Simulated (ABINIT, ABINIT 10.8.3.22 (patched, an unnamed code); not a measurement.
**A GW chain in ABINIT: MgS (F-43m)**

How does a plane-wave GW calculation on MgS (F-43m) run from the first input to the gap?

Method: LDA and many-body steps on it, plane waves, in ABINIT 10.8.3.22 (patched build).

## (1) The starting structure

It takes space group F-43m (No. 216, cubic). The conventional cell has a = 5.666 Å, b = 5.666 Å, c = 5.666 Å, α = 90.00°, β = 90.00°, γ = 90.00°. Nearest to Mg lie 4 S at 2.45 Å. Nearest to S lie 4 Mg at 2.45 Å. Farther neighbours and most contacts between anions are not listed.

As a file:

```cif
data_structure
_symmetry_space_group_name_H-M 'F-43m'
_symmetry_Int_Tables_number 216
_cell_length_a 5.6662
_cell_length_b 5.6662
_cell_length_c 5.6662
_cell_angle_alpha 90.000
_cell_angle_beta 90.000
_cell_angle_gamma 90.000
_cell_volume 181.92
loop_
_atom_site_label
_atom_site_type_symbol
_atom_site_symmetry_multiplicity
_atom_site_Wyckoff_symbol
_atom_site_fract_x
_atom_site_fract_y
_atom_site_fract_z
_atom_site_occupancy
Mg1 Mg 4 a 0.00000 0.00000 0.00000 1
S1 S 4 c 0.25000 0.25000 0.25000 1
```

The cell and positions are those that the Materials Project relaxed with its own functionals (PBE, PBE+U or r2SCAN), kept fixed. This is not the form that MgS usually takes at ambient conditions.

## (2) Ground state

This step: ABINIT 10.8.3.22 (patched build); DFT, LDA, plane waves, norm-conserving pseudopotentials.

The ground-state density comes first.

File run.abi:

```
acell 3*1.0 Angstrom
rprim 
  -0.000000000000 2.833120046800 2.833120046800
  2.833120046800 -0.000000000000 2.833120046800
  2.833120046800 2.833120046800 -0.000000000000
ntypat 2
znucl 12 16
natom 2
typat 1 2
xred 
  0.000000000000 0.000000000000 0.000000000000
  0.750000000000 0.750000000000 0.750000000000
pp_dirpath "pseudos"
pseudos "Mg.upf, S.upf"
ecut 38
ngkpt 6 6 6
nshiftk 1
shiftk 0 0 0
kptopt 1
chksymbreak 0
nband 13
occopt 1
tolvrs 1e-10
nstep 60
prtwf 0
optforces 0
optstress 0
indata_prefix "in"
outdata_prefix "out"
tmpdata_prefix "tmp"
```

Run with:

```
abinit run.abi > log
```

Numbers of over 12 decimals in the logs are rounded to 6 here.

The log of the run:

```text
.Version 10.8.3.22 of ABINIT. v10.8.2 released Aug 2026.

 Symmetries : space group F-4 3 m (#216); Bravais cF (face-center cubic)
================================================================================
 Values of the parameters that define the memory need of the present run
     intxc =       0    ionmov =       0      iscf =       7    lmnmax =       6
     lnmax =       6     mgfft =      45  mpssoang =       3    mqgrid =    3001
     natom =       2  nloc_mem =       1    nspden =       1   nspinor =       1
    nsppol =       1      nsym =      24    n1xccc =    2501    ntypat =       2
    occopt =       1   xclevel =       1
-    mband =          13        mffmem =           1         mkmem =          16
       mpw =        3455          nfft =       91125          nkpt =          16
================================================================================
  Rough estimation (10% accuracy) of disk space for files :
================================================================================

--------------------------------------------------------------------------------
------------- Echo of variables that govern the present computation ------------
--------------------------------------------------------------------------------
 -outvars: echo values of preprocessed input variables --------
            acell      1.8897261259E+00  1.8897261259E+00  1.8897261259E+00 Bohr

      chksymbreak           0
             ecut      3.80000000E+01 Hartree
-          fftalg         112

              ixc       -1012
              kpt      0.00000000E+00  0.00000000E+00  0.00000000E+00
                       1.66666667E-01  0.00000000E+00  0.00000000E+00
                       3.33333333E-01  0.00000000E+00  0.00000000E+00
                       5.00000000E-01  0.00000000E+00  0.00000000E+00
                       1.66666667E-01  1.66666667E-01  0.00000000E+00
                       3.33333333E-01  1.66666667E-01  0.00000000E+00
                       5.00000000E-01  1.66666667E-01  0.00000000E+00
                      -3.33333333E-01  1.66666667E-01  0.00000000E+00
                      -1.66666667E-01  1.66666667E-01  0.00000000E+00
   [... 5 further rows ...]
                      -3.33333333E-01  3.33333333E-01  1.66666667E-01
                      -3.33333333E-01  5.00000000E-01  1.66666667E-01
         kptrlatt        6    0    0      0    6    0      0    0    6
          kptrlen      4.54286774E+01
P           mkmem          16
            natom           2
            nband          13
            ngfft          45      45      45
             nkpt          16
            nstep          60
             nsym          24
           ntypat           2
              occ      2.000000  2.000000  2.000000  2.000000  2.000000  2.000000
                       2.000000  2.000000  0.000000  0.000000  0.000000  0.000000
                       0.000000
        optforces           0
        optstress           0
            prtwf           0
            rprim     -0.0000000000E+00  2.8331200468E+00  2.8331200468E+00
[...]
spgroup         216

           tolvrs      1.00000000E-10

             xred      0.0000000000E+00  0.0000000000E+00  0.0000000000E+00
[...]
znucl       12.00000   16.00000

================================================================================

 chkinp: Checking input parameters for consistency.

================================================================================
== DATASET  1 ==================================================================
-   mpi_nproc: 1, omp_nthreads: -1 (-1 if OMP is not activated)

--- !DatasetInfo
iteration_state: {dtset: 1, }
dimensions: {natom: 2, nkpt: 16, mband: 13, nsppol: 1, nspinor: 1, nspden: 1, mpw: 3455, }
cutoff_energies: {ecut:  38.0, pawecutdg:  -1.0, }
electrons: {nelect:   1.60000000E+01, charge:   0.00000000E+00, occopt:   1.00000000E+00, tsmear:   1.00000000E-02, }

 Real(R)+Recip(G) space primitive vectors, cartesian coordinates (Bohr,Bohr^-1):
 R(1)=  0.0000000  5.3538210  5.3538210  G(1)= -0.0933912  0.0933912  0.0933912
 R(2)=  5.3538210  0.0000000  5.3538210  G(2)=  0.0933912 -0.0933912  0.0933912
 R(3)=  5.3538210  5.3538210  0.0000000  G(3)=  0.0933912  0.0933912 -0.0933912
 Unit cell volume ucvol=  3.0691741E+02 bohr^3
 Angles (23,13,12)=  6.00000000E+01  6.00000000E+01  6.00000000E+01 degrees

 getcut: wavevector=  0.0000  0.0000  0.0000  ngfft=  45  45  45
         ecut(hartree)=     38.000   => boxcut(ratio)=   2.09419

--- Pseudopotential description ------------------------------------------------
- Mg Generated using ONCVPSP code by D. R. Hamann
- 12.00000  10.00000  180309                  znucl, zion, pspdat
12 -1012 1 -1 1510                            pspcod,pspxc,lmax,lloc,mmax
     nproj     2     2     0
  pspatm : epsatm=    9.23542517
         --- l  ekb(1:nproj) -->
[...]
pspatm: atomic psp has been read  and splines computed

- S Generated using ONCVPSP code by D. R. Hamann
- 16.00000   6.00000  180309                  znucl, zion, pspdat
12 -1012 2 -1 1132                            pspcod,pspxc,lmax,lloc,mmax
     nproj     2     2     2
  pspatm : epsatm=    8.64647033
         --- l  ekb(1:nproj) -->
[...]
2   -2.858321   -0.603195
 pspatm: atomic psp has been read  and splines computed

   2.86110328E+02                                ecore*ucvol(ha*bohr**3)
--------------------------------------------------------------------------------

_setup2: Arith. and geom. avg. npw (full set) are    3431.949    3431.921

================================================================================

--- !BeginCycle
iteration_state: {dtset: 1, }
solver: {iscf: 7, nstep: 60, nline: 4, wfoptalg: 0, }
tolerances: {tolvrs: 1.00E-10, }

     iter   Etot(hartree)      deltaE(h)  residm     vres2
 ETOT  1  -70.396311550654    -7.040E+01 1.011E-01 2.069E+02
 ETOT  2  -70.440257941984    -4.395E-02 1.557E-02 1.732E+01
 ETOT  3  -70.442453506449    -2.196E-03 2.160E-03 2.767E-01
 ETOT  4  -70.442471168894    -1.766E-05 5.317E-04 8.459E-03
 ETOT  5  -70.442471434127    -2.652E-07 4.808E-04 1.079E-03
 ETOT  6  -70.442471628755    -1.946E-07 7.718E-05 3.080E-05
 ETOT  7  -70.442471629280    -5.247E-10 8.419E-05 8.962E-07
 ETOT  8  -70.442471629431    -1.511E-10 1.145E-05 9.740E-09
 ETOT  9  -70.442471629426     4.817E-12 1.740E-05 1.812E-10
 ETOT 10  -70.442471629426     6.821E-13 2.122E-06 5.488E-13

 At SCF step   10       vres2   =  5.49E-13 < tolvrs=  1.00E-10 =>converged.

--- !ResultsGS
iteration_state: {dtset: 1, }
comment   : Summary of ground state results
lattice_vectors:
- [ -0.0000000,   5.3538210,   5.3538210, ]
- [  5.3538210,  -0.0000000,   5.3538210, ]
- [  5.3538210,   5.3538210,  -0.0000000, ]
lattice_lengths: [   7.57145,    7.57145,    7.57145, ]
lattice_angles: [ 60.000,  60.000,  60.000, ] # degrees, (23, 13, 12)
lattice_volume:   3.0691741E+02
convergence: {deltae:  6.821E-13, res2:  5.488E-13, residm:  2.122E-06, diffor:  0.000E+00, }
etotal    :  -7.04424716E+01
entropy   :   0.00000000E+00
fermie    :   4.79460379E-02
cartesian_stress_tensor: null
pressure_GPa: null
xred      :
- [  0.0000E+00,   0.0000E+00,   0.0000E+00, Mg]
- [  7.5000E-01,   7.5000E-01,   7.5000E-01,  S]
cartesian_forces: null
force_length_stats: {min: null, max: null, mean: null, }

 Integrated electronic density in atomic spheres:
 ------------------------------------------------
 Atom  Sphere_radius  Integrated_density
    1        2.00000          8.32395751
    2        2.00000          3.94228617
================================================================================

 ----iterations are completed or convergence reached----

 Mean square residual over all n,k,spin=   10.529E-09; max=  21.224E-07
 reduced coordinates (array xred) for    2 atoms
       0.000000000000      0.000000000000      0.000000000000
       0.750000000000      0.750000000000      0.750000000000
 rms dE/dt=  0.0000E+00; max dE/dt=  0.0000E+00; dE/dt below (all hartree)
    1       0.000000000000      0.000000000000      0.000000000000
    2       0.000000000000      0.000000000000      0.000000000000

 cartesian coordinates (angstrom) at end:
    1      0.000000     0.000000     0.000000
    2      4.249680     4.249680     4.249680
 length scales=  1.889726125908  1.889726125908  1.889726125908 bohr
              =  1.000000000000  1.000000000000  1.000000000000 angstroms
 prteigrs : about to open file out_EIG
 Fermi (or HOMO) energy (hartree) =   0.04795   Average Vxc (hartree)=  -0.32845
 Eigenvalues (hartree) for nkpt=  16  k points:
 kpt#   1, nband= 13, wtk=  0.00463, kpt=  0.0000  0.0000  0.0000 (reduced coord)
  -2.63992   -1.44285   -1.44285   -1.44285   -0.36548    0.04795    0.04795    0.04795
   0.16427    0.33226    0.33226    0.33226    0.44110
 prteigrs : prtvol=0 or 1, do not print more k-points.

--- !EnergyTerms
iteration_state     : {dtset: 1, }
comment             : Components of total free energy in Hartree
kinetic             :  3.77096612733453E+01
hartree             :  2.54303168411525E+01
xc                  : -1.08903750417185E+01
Ewald energy        : -3.36102739744023E+01
psp_core            :  9.32206241276183E-01
local_psp           : -7.33743636135290E+01
non_local_psp       : -1.66396433555500E+01
total_energy        : -7.04424716294257E+01
total_energy_eV     : -1.91683730362986E+03
band_energy         : -1.46365449291939E+01

== END DATASET(S) ==============================================================
================================================================================

 -outvars: echo values of variables after computation  --------
           etotal     -7.0442471629E+01
            nband          13
             nkpt          16
          spgroup         216
 [... the other variables as echoed above ...]

 Calculation completed.
```

It took 23 s on 1 MPI rank of Arm Neoverse V1, shared host; peak memory 0.08 GiB.

Numbers from this step:

```
total energy               : -1916.8373 eV
gap                        : 3.165 eV
k of the valence top       : 0, 0, 0
k of the conduction bottom : 0, 0, 0
least direct gap           : 3.165 eV
```

The gap is direct, at Γ.

[end of part 1 of 3]

[Paths, hosts, dates, memory and timing lines, banners, echoed tables and standing remarks are left out of the program output.]

[Logs are printed without paths, hosts, clocks, repeated set-up lines and the standing remarks that a program may print on its own settings, such as how far it seeks lower states.]

[Runs of the session that timed out or met a known fault of the program may be left out.]

[Hosts, paths, dates, database ids (printed as entryN), source tags and the programs' standing remarks are cut or masked in the printed files.]

[G0W0 gaps are taken among the corrected bands and points alone; a level outside them can change the order at an edge.]

[Where the unnamed code stands beside ABINIT at settings called matched, ABINIT's density can come from a denser mesh and the files from another edition; pairs whose starting gaps differed by over 0.03 eV were left out, so agreement reads better than it is.]
